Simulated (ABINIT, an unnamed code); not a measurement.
# VBiO4 (Clinobisvanite): G0W0 on several meshes in ABINIT

How does the mesh move the gap of VBiO4 (Clinobisvanite)?

Method: LDA and many-body steps on it, plane waves, in ABINIT 10.8.3.

Most raw output is cut from this account.

## 1. Starting point

It takes space group C2/c (No. 15, monoclinic). Conventional cell: a = 7.247 Å, b = 11.697 Å, c = 5.090 Å, α = 90.00°, β = 134.22°, γ = 90.00°. Nearest to V lie 4 O at 1.69 to 1.77 Å. Bi has 8 O at 2.35 to 2.63 Å nearest. Nearest to O lie 1 V at 1.77 Å and 2 Bi at 2.35 to 2.37 Å. O has 1 V at 1.69 Å and 2 Bi at 2.52 to 2.63 Å nearest. Farther neighbours and most contacts between anions are not listed.

The cell and positions come from the Crystallography Open Database and are kept as given unless a step says otherwise. Spin-orbit coupling is left out unless a step names it.

## 2. Empty states on the mesh, 2×2×4 mesh, 265 bands

This step: ABINIT 10.8.3; DFT, LDA, plane waves, norm-conserving pseudopotentials.

The sums over transitions need many empty states on a uniform mesh; this step solves for them.

run.abi reads:

```
acell 3*1.0 Angstrom
rprim 
  3.623583094700 -5.848600000000 -0.000000000000
  3.623583094700 5.848600000000 0.000000000000
  -3.550011012700 0.000000000000 3.647394391800
ntypat 3
znucl 23 83 8
natom 12
typat 1 1 2 2 3 3 3 3 3 3 3 3
xred 
  0.870000000000 0.130000000000 0.750000000000
  0.130000000000 0.870000000000 0.250000000000
  0.366500000000 0.633500000000 0.750000000000
  0.633500000000 0.366500000000 0.250000000000
  0.938300000000 0.354700000000 0.638800000000
  0.645300000000 0.061700000000 0.861200000000
  0.061700000000 0.645300000000 0.361200000000
  0.354700000000 0.938300000000 0.138800000000
  0.811300000000 0.709900000000 0.879600000000
  0.290100000000 0.188700000000 0.620400000000
  0.188700000000 0.290100000000 0.120400000000
  0.709900000000 0.811300000000 0.379600000000
pp_dirpath "pseudos"
pseudos "V.upf, Bi.upf, O.upf"
ecut 42
ngkpt 2 2 4
nshiftk 1
shiftk 0 0 0
kptopt 1
chksymbreak 0
iscf -2
irdden 1
istwfk *1
nband 265
nbdbuf 24
tolwfr 1e-09
nstep 60
prtvol 0
indata_prefix "in"
outdata_prefix "out"
tmpdata_prefix "tmp"
```

Run with:

```
> OMP_NUM_THREADS=1 mpirun -n 8 abinit run.abi > log
```

The job ended after 6.6 min (8 MPI ranks of Arm Neoverse V2, shared host; peak memory 1.4 GiB; 53 min of CPU time).

Numbers from this step:

```yaml
gap: 2.325 eV
k_of_the_valence_top: 0, 0, 0.25
k_of_the_conduction_bottom: 0.5, 0, 0.5
least_direct_gap: 2.381 eV
k_points_computed: 9
lowest_point_of_the_top_converged_band_above_the_valence_top: 55.8636 eV
```

On this mesh the gap is 2.325 eV.

The density comes from a self-consistent run that is not shown.

## 3. Screening, 2×2×4 mesh, 134 bands, screening to 98 eV

The RPA dielectric matrix is built and inverted for each q.

This step: RPA screening on LDA, plane waves, norm-conserving pseudopotentials.

Changes to run.abi since step 2:

```diff
@@ -30,10 +30,11 @@
 chksymbreak 0
-iscf -2
-irdden 1
 istwfk *1
-nband 265
-nbdbuf 24
-tolwfr 1e-09
-nstep 60
-prtvol 0
+occopt 1
+irdwfk 1
+optdriver 3
+nband 134
+ecuteps 3.6
+inclvkb 2
+awtr 1
+symchi 1
 indata_prefix "in"
@@ -41 +42,2 @@
 tmpdata_prefix "tmp"
+fftgw 31
```

It took 4.6 min on 8 MPI ranks; peak memory 16 GiB.

Numbers from this step:

- ε∞ with local fields, on this mesh, along the program's q direction: 7.297
- the same without local fields: 8.414
- plasma frequency: 32.72 eV
- plane waves in the screening matrix: 345

Local fields lower ε∞ by 13 %. On a Γ-centred mesh this coarse the value itself is usually too large, while a short band sum pulls it down.

## 4. 2×2×4

The self-energy is evaluated for the states that the input lists, and the levels follow from it, in one-shot runs by the linearised quasiparticle equation.

This step: G0W0 on LDA, plane waves, norm-conserving pseudopotentials.

Changes to run.abi since step 3:

```diff
@@ -33,8 +33,21 @@
 irdwfk 1
-optdriver 3
+optdriver 4
 nband 134
+gwcalctyp 0
+ecutsigx 42
+symsigma 1
+nkptgw 4
+kptgw 
+  0.0000000000 0.0000000000 0.2500000000
+  0.5000000000 0.0000000000 0.5000000000
+  0.5000000000 0.0000000000 0.0000000000
+  0.0000000000 0.0000000000 0.0000000000
+bdgw 
+  59 62
+  59 62
+  59 62
+  59 62
 ecuteps 3.6
-inclvkb 2
-awtr 1
-symchi 1
+irdscr 1
+ppmodel 1
 indata_prefix "in"
```

Wall time 28 s (8 MPI ranks); peak memory 5.2 GiB; 3.7 min of CPU time.

This step gave:

```
G0W0 gap on the mesh                         : 3.706 eV
starting gap on the mesh                     : 2.325 eV
k of the valence top                         : 0, 0, 0.25
k of the conduction bottom                   : 0.5, 0, 0.5
Z at the valence top                         : 0.778
Z at the conduction bottom                   : 0.774
least direct G0W0 gap on the computed points : 3.764 eV
```

The gap on the mesh goes from 2.32 eV to 3.71 eV, a correction of +1.38 eV.

## 5. Empty states on the mesh, 2×2×2 mesh, 146 bands

This step: DFT, LDA, plane waves, norm-conserving pseudopotentials.

Changes to run.abi since step 4:

```diff
@@ -25,3 +25,3 @@
 ecut 42
-ngkpt 2 2 4
+ngkpt 2 2 2
 nshiftk 1
@@ -30,24 +30,10 @@
 chksymbreak 0
+iscf -2
+irdden 1
 istwfk *1
-occopt 1
-irdwfk 1
-optdriver 4
-nband 134
-gwcalctyp 0
-ecutsigx 42
-symsigma 1
-nkptgw 4
-kptgw 
-  0.0000000000 0.0000000000 0.2500000000
-  0.5000000000 0.0000000000 0.5000000000
-  0.5000000000 0.0000000000 0.0000000000
-  0.0000000000 0.0000000000 0.0000000000
-bdgw 
-  59 62
-  59 62
-  59 62
-  59 62
-ecuteps 3.6
-irdscr 1
-ppmodel 1
+nband 146
+nbdbuf 12
+tolwfr 1e-09
+nstep 60
+prtvol 0
 indata_prefix "in"
@@ -55,2 +41 @@
 tmpdata_prefix "tmp"
-fftgw 31
```

Run with:

```
> OMP_NUM_THREADS=1 mpirun -n 6 abinit run.abi > log
```

It took 78 s on 6 MPI ranks; peak memory 0.93 GiB.

This step gave:

```
gap                                                           : 2.336 eV
k of the valence top                                          : 0.5, 0, 0
k of the conduction bottom                                    : 0.5, 0, 0.5
least direct gap                                              : 2.381 eV
k points computed                                             : 6
lowest point of the top converged band, above the valence top : 29.61 eV
```

On this mesh the gap is 2.336 eV.

## 6. Screening, 2×2×2 mesh, 134 bands, screening to 98 eV

This step: RPA screening on LDA, plane waves, norm-conserving pseudopotentials.

Changes to run.abi since step 5:

```diff
@@ -30,10 +30,11 @@
 chksymbreak 0
-iscf -2
-irdden 1
 istwfk *1
-nband 146
-nbdbuf 12
-tolwfr 1e-09
-nstep 60
-prtvol 0
+occopt 1
+irdwfk 1
+optdriver 3
+nband 134
+ecuteps 3.6
+inclvkb 2
+awtr 1
+symchi 1
 indata_prefix "in"
@@ -41 +42,2 @@
 tmpdata_prefix "tmp"
+fftgw 31
```

Run with:

```
> OMP_NUM_THREADS=1 mpirun -n 8 abinit run.abi > log
```

Elapsed: 1.9 min, on 8 MPI ranks; peak memory 11 GiB; 15 min of CPU time.

Numbers from this step:

- ε∞ with local fields, on this mesh, along the program's q direction: 7.685
- the same without local fields: 8.845
- plasma frequency: 32.72 eV
- plane waves in the screening matrix: 345

## 7. 2×2×2

This step: G0W0 on LDA, plane waves, norm-conserving pseudopotentials.

Changes to run.abi since step 6:

```diff
@@ -33,8 +33,19 @@
 irdwfk 1
-optdriver 3
+optdriver 4
 nband 134
+gwcalctyp 0
+ecutsigx 42
+symsigma 1
+nkptgw 3
+kptgw 
+  0.5000000000 0.0000000000 0.0000000000
+  0.5000000000 0.0000000000 0.5000000000
+  0.0000000000 0.0000000000 0.0000000000
+bdgw 
+  59 62
+  59 62
+  59 62
 ecuteps 3.6
-inclvkb 2
-awtr 1
-symchi 1
+irdscr 1
+ppmodel 1
 indata_prefix "in"
```

The job ended after 15 s (8 MPI ranks; peak memory 3.8 GiB; 2 min of CPU time).

This step gave:

| Property | Result |
| --- | --- |
| G0W0 gap on the points computed | 3.727 eV |
| starting gap on the mesh | 2.336 eV |
| k of the valence top | 0.5, 0, 0 |
| k of the conduction bottom | 0.5, 0, 0.5 |
| Z at the valence top | 0.78 |
| Z at the conduction bottom | 0.777 |
| least direct G0W0 gap on the computed points | 3.75 eV |

Against G0W0 in ABINIT (2×2×4 mesh, 134 bands, screening to 98 eV, Godby-Needs plasmon pole), the gap moves by +0.021 eV.

## 8. Side by side

Times are wall times on 8 MPI ranks of Arm Neoverse V2, shared host, good to a factor of about two. A run's time includes the screening step that it read.

| run | mesh | bands | screening cutoff (eV) | DFT gap (eV) | gap on the mesh (eV) | direct (eV) | ε∞ used | time |
| --- | --- | --- | --- | --- | --- | --- | --- | --- |
| 2×2×4 | 2×2×4 | 134 | 98 | 2.325 | 3.706 | 3.764 | 7.30 | 5 min |
| 2×2×2 | 2×2×2 | 134 | 98 | 2.336 | 3.727 | 3.750 | 7.69 | 2.2 min |

## 9. What came out

| Item | Value |
| --- | --- |
| 2×2×4 | 3.706 eV |
| 2×2×2 | 3.727 eV |
| known limits | not at the basis limit; no spin polarisation; d states lean on the start; no spin-orbit coupling; coarse k mesh |

What this shows: 2×2×2: +0.021 eV against 2×2×4, +0.011 eV of it in the start. Bands and cutoff are finite, so the gap is not at the basis limit. The miss can reach some tenths of an eV and take either sign; the mesh is an error of its own. The 2×2×4 mesh is coarse for this cell, which bears on the long-range parts of exchange and screening. Where an edge is built on 6p states of lead, bismuth or thallium, scalar-relativistic gaps usually stand too wide, by a few tenths to over one eV. The runs have no spin polarisation. For a closed low-spin shell that is the natural state; where a d or f shell is open it is a constraint, and the gap is then not the crystal's own. With d states at the gap, one-shot GW leans hard on its start. The many-body steps are scalar-relativistic: spin-orbit coupling is not in them.

[Paths, hosts, dates, memory and timing lines, banners, echoed tables and standing remarks are left out of the program output.]

[Logs are printed without paths, hosts, clocks, repeated set-up lines and the standing remarks that a program may print on its own settings, such as how far it seeks lower states.]

[Runs of the session that timed out or met a known fault of the program may be left out.]

[Hosts, paths, dates, database ids (printed as entryN), source tags and the programs' standing remarks are cut or masked in the printed files.]

[G0W0 gaps are taken among the corrected bands and points alone; a level outside them can change the order at an edge.]

[Where the unnamed code stands beside ABINIT at settings called matched, ABINIT's density can come from a denser mesh and the files from another edition; pairs whose starting gaps differed by over 0.03 eV were left out, so agreement reads better than it is.]
